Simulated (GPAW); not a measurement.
## A GW run on LiCNO (R3m) in GPAW, with inputs changed

A base run on LiCNO (R3m), then changed inputs.

Main program and level: GPAW 26.7.0; LDA and many-body steps on it, plane waves.

### 1. Starting point

Symmetry: R3m, No. 160, trigonal system. The conventional cell has a = 3.288 Å, b = 3.288 Å, c = 14.286 Å, α = 90.00°, β = 90.00°, γ = 120.00°. Li has 3 N at 2.18 Å and 3 O at 2.28 Å nearest. Nearest to C lie 1 N at 1.19 Å and 1 O at 1.23 Å. N has 1 C at 1.19 Å and 3 Li at 2.18 Å nearest. Nearest to O lie 1 C at 1.23 Å and 3 Li at 2.28 Å. Farther neighbours and most contacts between anions are not listed.

As a file:

```cif
data_structure
_symmetry_space_group_name_H-M 'P 1'
_symmetry_Int_Tables_number 1
_cell_length_a 5.1265
_cell_length_b 5.1265
_cell_length_c 5.1265
_cell_angle_alpha 37.409
_cell_angle_beta 37.409
_cell_angle_gamma 37.409
_cell_volume 44.58
loop_
_atom_site_label
_atom_site_type_symbol
_atom_site_fract_x
_atom_site_fract_y
_atom_site_fract_z
_atom_site_occupancy
Li1 Li 0.00526 0.00526 0.00526 1
C2 C 0.49746 0.49746 0.49746 1
N3 N 0.41396 0.41396 0.41396 1
O4 O 0.58333 0.58333 0.58333 1
```

The cell and positions are those that the Materials Project relaxed with its own functionals (PBE, PBE+U or r2SCAN), kept fixed.

### 2. Base

This step: GPAW 26.7.0; G0W0 on LDA, plane waves, PAW.

Now the one-shot GW correction: screening in the RPA, then the self-energy of the levels asked for.

run.py reads:

```python
import json
import numpy as np
from gpaw.mpi import world
from gpaw.response.g0w0 import G0W0

gw = G0W0('full.gpw',
    filename='gw',
    kpts=[0, 12],
    bands=(6, 10),
    ecut=48,
    nbands=33,
    integrate_gamma='WS',
    ppa=True)
gw.calculate()
res = {mode: {k: v for k, v in r.items() if k != 'sigma_eskwn'}
       for mode, r in gw.all_results.items()}

if world.rank == 0:
    with open('result.json', 'w') as f:
        json.dump(res, f, default=lambda x: x.tolist())
```

Command:

```bash
$ mpirun -n 4 gpaw python run.py
```

Numbers of over 12 decimals in the logs are rounded to 6 here.

Output:

```text
Using integrator: PointIntegrator
FrequencyGridDescriptor(from 0.000+0.000j to 0.000+27.211j eV, 2 points)
Nonperiodic BCs:  [False False False]
Using integrator: PointIntegrator
FrequencyGridDescriptor(from 0.000+0.000j to 0.000+27.211j eV, 2 points)
Nonperiodic BCs:  [False False False]
  ___  _ _ _
 |   || | | |
 | | || | | |
 |__ ||_____|
 |___|

BZ k-points: Symmetries present (total): 6

  [... matrices ...]
64 k-points: 4 x 4 x 4 Monkhorst-Pack grid + [1/8,1/8,1/8]
13 k-points in the irreducible part of the Brillouin zone
       k-points in crystal coordinates                weights
   0:     0.00000000    0.00000000    0.00000000          1/64
   1:     0.25000000    0.00000000   -0.25000000          6/64
   2:     0.25000000    0.00000000    0.00000000          6/64
   3:     0.25000000    0.25000000   -0.25000000          6/64
   4:     0.25000000    0.25000000    0.00000000          6/64
   5:     0.25000000    0.25000000    0.25000000          2/64
   6:     0.50000000    0.00000000    0.00000000          3/64
   7:     0.50000000    0.25000000   -0.25000000          6/64
   8:     0.50000000    0.25000000    0.00000000         12/64
   9:     0.50000000    0.25000000    0.25000000          6/64
          ...
  12:     0.50000000    0.50000000    0.50000000          1/64

Distributing spins, k-points and bands (1 x 2 x 4) over 4 processes
Number of blocks: 1

Quasi particle states:
k-points (IBZ indices): [0, 12]
Band range: (6, 10)
  [... matrices ...]
Computational parameters:
Plane wave cut-off: 48 eV
Number of bands: 33
Coulomb cutoff: None
Broadening: 0.1 eV

fxc modes: GW
Kernel: RPA
Using Godby-Needs plasmon-pole approximation:
  Fitting energy: i*E0, E0 = 1.000 Hartree
Summing all q:

Calculating screened Coulomb potential
No Coulomb truncation
FrequencyGridDescriptor(from 0.000+0.000j to 0.000+27.211j eV, 2 points)
Removing empty qpoint cache files...

Calculating chi0 body with:
    Ground state adapter containing:
    Number of spins: 1
    Number of kpoints: 64
    Number of irreducible kpoints: 13
    Number of completely occupied states: 8
    Number of partially occupied states: 8
    Occupied states memory: 3.2958984375 M / cpu

    Linear response parametrization:
    q_c: [0.0, 0.0, 0.0]
    Number of frequency points: 2
    Planewave cutoff: 48.0
    Number of bands: 33
    Number of planewaves: 29
    Broadening (eta): 1e-06
    comm.size: 4
    kncomm.size: 4
    blockcomm.size: 1

    Memory estimate of potentially large arrays:
        chi0_wGG: 0.025665 M / cpu
Integrating chi0 body.

Symmetries of q_c:
    Direct symmetries (Uq -> q): 6
    Indirect symmetries (TUq -> q): 6
In total 12 allowed symmetries.

  [... matrices ...]
13 groups of equivalent kpoints. 79.6875% reduction.

Integral kind: response function
Integrating chi0 head and wings.

Symmetries of q_c:
    Direct symmetries (Uq -> q): 6
    Indirect symmetries (TUq -> q): 6
In total 12 allowed symmetries.

  [... matrices ...]
13 groups of equivalent kpoints. 79.6875% reduction.

Integral kind: response function wings

Calculating chi0 body with:
    Ground state adapter containing:
    Number of spins: 1
    Number of kpoints: 64
    Number of irreducible kpoints: 13
    Number of completely occupied states: 8
    Number of partially occupied states: 8
    Occupied states memory: 3.2958984375 M / cpu

    Linear response parametrization:
[... the further q-points ...]

Results:
f:      Occupation numbers
eps:     KS-eigenvalues [eV]
vxc:     KS vxc [eV]
exx:     Exact exchange [eV]
sigma:   Self-energies [eV]
dsigma:  Self-energy derivatives
Z:       Renormalization factors
qp:      QP-energies [eV]

k-point 0 (0): (0.000, 0.000, 0.000)                GW
band       f     eps     vxc     exx   sigma  dsigma       Z      qp
                                                                   GW
   6   1.000   0.316 -18.716 -22.647   2.831  -0.208   0.828  -0.595
   7   1.000   0.316 -18.716 -22.647   2.829  -0.208   0.828  -0.597
   8   0.000   4.954 -11.398  -6.276  -2.975  -0.145   0.873   6.828
   9   0.000   8.280 -17.334 -10.177  -2.713  -0.196   0.836  11.996

k-point 1 (12): (0.500, 0.500, 0.500)                GW
band       f     eps     vxc     exx   sigma  dsigma       Z      qp
                                                                   GW
   6   1.000   0.467 -18.907 -22.775   2.822  -0.208   0.828  -0.399
   7   1.000   0.467 -18.907 -22.775   2.820  -0.208   0.828  -0.401
   8   0.000   5.240 -10.652  -5.520  -2.913  -0.143   0.875   7.182
   9   0.000   8.105 -17.240 -10.194  -2.661  -0.195   0.837  11.775
```

Wall time 22 s (4 MPI ranks of Arm Neoverse V1, shared host); peak memory 1.5 GiB; 88 s of CPU time.

This step gave:

- G0W0 gap on the points computed: 7.227 eV
- least direct G0W0 gap on the computed points: 7.423 eV
- Z at the valence top: 0.8280
- Z at the conduction bottom: 0.8730
- starting gap on the mesh: 4.486 eV
- k of the valence top: 0.5, 0.5, 0.5
- k of the conduction bottom: 0, 0, 0

The gap on the mesh goes from 4.49 eV to 7.23 eV, a correction of +2.74 eV.

### 3. Treatment of q = 0

run.py: that of step 2 with these lines changed.

```diff
@@ -9,5 +9,5 @@
     bands=(6, 10),
-    ecut=48,
-    nbands=33,
-    integrate_gamma='WS',
+    ecut=64,
+    nbands=51,
+    integrate_gamma='1BZ',
     ppa=True)
```

Command:

```bash
$ mpirun -n 4 gpaw python run.py
```

Output:

```text
Using integrator: PointIntegrator
FrequencyGridDescriptor(from 0.000+0.000j to 0.000+27.211j eV, 2 points)
Nonperiodic BCs:  [False False False]
Using integrator: PointIntegrator
FrequencyGridDescriptor(from 0.000+0.000j to 0.000+27.211j eV, 2 points)
Nonperiodic BCs:  [False False False]
  ___  _ _ _
 |   || | | |
 | | || | | |
 |__ ||_____|
 |___|

BZ k-points: Symmetries present (total): 6

  [... matrices ...]
64 k-points: 4 x 4 x 4 Monkhorst-Pack grid + [1/8,1/8,1/8]
13 k-points in the irreducible part of the Brillouin zone
       k-points in crystal coordinates                weights
   0:     0.00000000    0.00000000    0.00000000          1/64
   1:     0.25000000    0.00000000   -0.25000000          6/64
   2:     0.25000000    0.00000000    0.00000000          6/64
[...]
9:     0.50000000    0.25000000    0.25000000          6/64
          ...
  12:     0.50000000    0.50000000    0.50000000          1/64

Distributing spins, k-points and bands (1 x 2 x 4) over 4 processes
Number of blocks: 1

Quasi particle states:
k-points (IBZ indices): [0, 12]
Band range: (6, 10)
  [... matrices ...]
Computational parameters:
Plane wave cut-off: 64 eV
Number of bands: 51
Coulomb cutoff: None
Broadening: 0.1 eV

fxc modes: GW
Kernel: RPA
Using Godby-Needs plasmon-pole approximation:
  Fitting energy: i*E0, E0 = 1.000 Hartree
Summing all q:

Calculating screened Coulomb potential
No Coulomb truncation
FrequencyGridDescriptor(from 0.000+0.000j to 0.000+27.211j eV, 2 points)
Removing empty qpoint cache files...

Calculating chi0 body with:
    Ground state adapter containing:
    Number of spins: 1
    Number of kpoints: 64
    Number of irreducible kpoints: 13
    Number of completely occupied states: 8
    Number of partially occupied states: 8
[...]
Number of frequency points: 2
    Planewave cutoff: 64.0
    Number of bands: 51
    Number of planewaves: 55
    Broadening (eta): 1e-06
    comm.size: 4
    kncomm.size: 4
    blockcomm.size: 1

    Memory estimate of potentially large arrays:
        chi0_wGG: 0.092316 M / cpu
Integrating chi0 body.

Symmetries of q_c:
    Direct symmetries (Uq -> q): 6
    Indirect symmetries (TUq -> q): 6
In total 12 allowed symmetries.

  [... matrices ...]
13 groups of equivalent kpoints. 79.6875% reduction.

Integral kind: response function
Integrating chi0 head and wings.

Symmetries of q_c:
    Direct symmetries (Uq -> q): 6
    Indirect symmetries (TUq -> q): 6
In total 12 allowed symmetries.

  [... matrices ...]
13 groups of equivalent kpoints. 79.6875% reduction.

Integral kind: response function wings

Calculating chi0 body with:
    Ground state adapter containing:
    Number of spins: 1
    Number of kpoints: 64
    Number of irreducible kpoints: 13
    Number of completely occupied states: 8
    Number of partially occupied states: 8
    Occupied states memory: 3.2958984375 M / cpu

    Linear response parametrization:
[... the further q-points ...]

Results:
f:      Occupation numbers
eps:     KS-eigenvalues [eV]
vxc:     KS vxc [eV]
exx:     Exact exchange [eV]
sigma:   Self-energies [eV]
dsigma:  Self-energy derivatives
Z:       Renormalization factors
qp:      QP-energies [eV]

k-point 0 (0): (0.000, 0.000, 0.000)                GW
band       f     eps     vxc     exx   sigma  dsigma       Z      qp
                                                                   GW
   6   1.000   0.316 -18.716 -22.647   2.644  -0.215   0.823  -0.744
   7   1.000   0.316 -18.716 -22.647   2.644  -0.215   0.823  -0.744
   8   0.000   4.954 -11.398  -6.276  -3.120  -0.147   0.872   6.699
[...]
k-point 1 (12): (0.500, 0.500, 0.500)                GW
band       f     eps     vxc     exx   sigma  dsigma       Z      qp
                                                                   GW
[...]
8   0.000   5.240 -10.652  -5.520  -3.077  -0.144   0.874   7.036
   9   0.000   8.105 -17.240 -10.194  -2.942  -0.204   0.830  11.513
```

Elapsed: 4.9 min, on 4 MPI ranks; peak memory 1.4 GiB; 20 min of CPU time.

Numbers from this step:

```yaml
g0w0_gap_on_the_points_computed: 7.250 eV
least_direct_g0w0_gap_on_the_computed_points: 7.443 eV
z_at_the_valence_top: 0.8233
z_at_the_conduction_bottom: 0.8716
starting_gap_on_the_mesh: 4.486 eV
k_of_the_valence_top: 0.5, 0.5, 0.5
k_of_the_conduction_bottom: 0, 0, 0
```

Against G0W0 in GPAW (4×4×4 mesh, 33 bands, screening to 48 eV, Godby-Needs plasmon pole), the gap moves by +0.022 eV.

### 4. Correction for sheets without truncation

run.py: that of step 3 with these lines changed.

```diff
@@ -11,4 +11,5 @@
     nbands=51,
-    integrate_gamma='1BZ',
-    ppa=True)
+    integrate_gamma='sphere',
+    ppa=True,
+    q0_correction=True)
 gw.calculate()
```

Command:

```bash
$ mpirun -n 4 gpaw python run.py
```

Output:

```text
Using integrator: PointIntegrator
FrequencyGridDescriptor(from 0.000+0.000j to 0.000+27.211j eV, 2 points)
Nonperiodic BCs:  [False False False]
Using integrator: PointIntegrator
FrequencyGridDescriptor(from 0.000+0.000j to 0.000+27.211j eV, 2 points)
Nonperiodic BCs:  [False False False]

--- the script ended with ---
AssertionError
```

Wall time 12 s (4 MPI ranks); peak memory 0.68 GiB.

The run stopped with an error after 12 s.

The fault put into this input: correction for sheets without truncation.

### 5. The runs together

Times are wall times on 4 MPI ranks of Arm Neoverse V1, shared host, good to a factor of about two.

```csv
run,mesh,bands,screening cutoff (eV),DFT gap (eV),gap on the mesh (eV),direct (eV),time
base,4×4×4,33,48,4.486,7.227,7.423,22 s
treatment of q = 0,4×4×4,51,64,4.486,7.250,7.443,4.9 min
```

### 6. What came out

| Quantity | Value |
| --- | --- |
| base | 7.227 eV |
| treatment of q = 0 | 7.250 eV |
| known limits | not at the basis limit |

In words: Treatment of q = 0: +0.022 eV against base (keys changed: ecut_chi, nbands and integrate_gamma; the shift is their joint effect). Bands and cutoff are finite, so the gap is not at the basis limit. The miss can reach some tenths of an eV and take either sign; the mesh is an error of its own. These stock PAW sets were not made for GW. In the G0W0 runs levels were corrected at 2 k points alone, so a gap called «on the mesh» is the least over those, and an edge elsewhere would be missed.

[Paths, hosts, dates, memory and timing lines, banners, echoed tables and standing remarks are left out of the program output.]

[Logs are printed without paths, hosts, clocks, repeated set-up lines and the standing remarks that a program may print on its own settings, such as how far it seeks lower states.]

[Runs of the session that timed out or met a known fault of the program may be left out.]

[Hosts, paths, dates, database ids (printed as entryN), source tags and the programs' standing remarks are cut or masked in the printed files.]
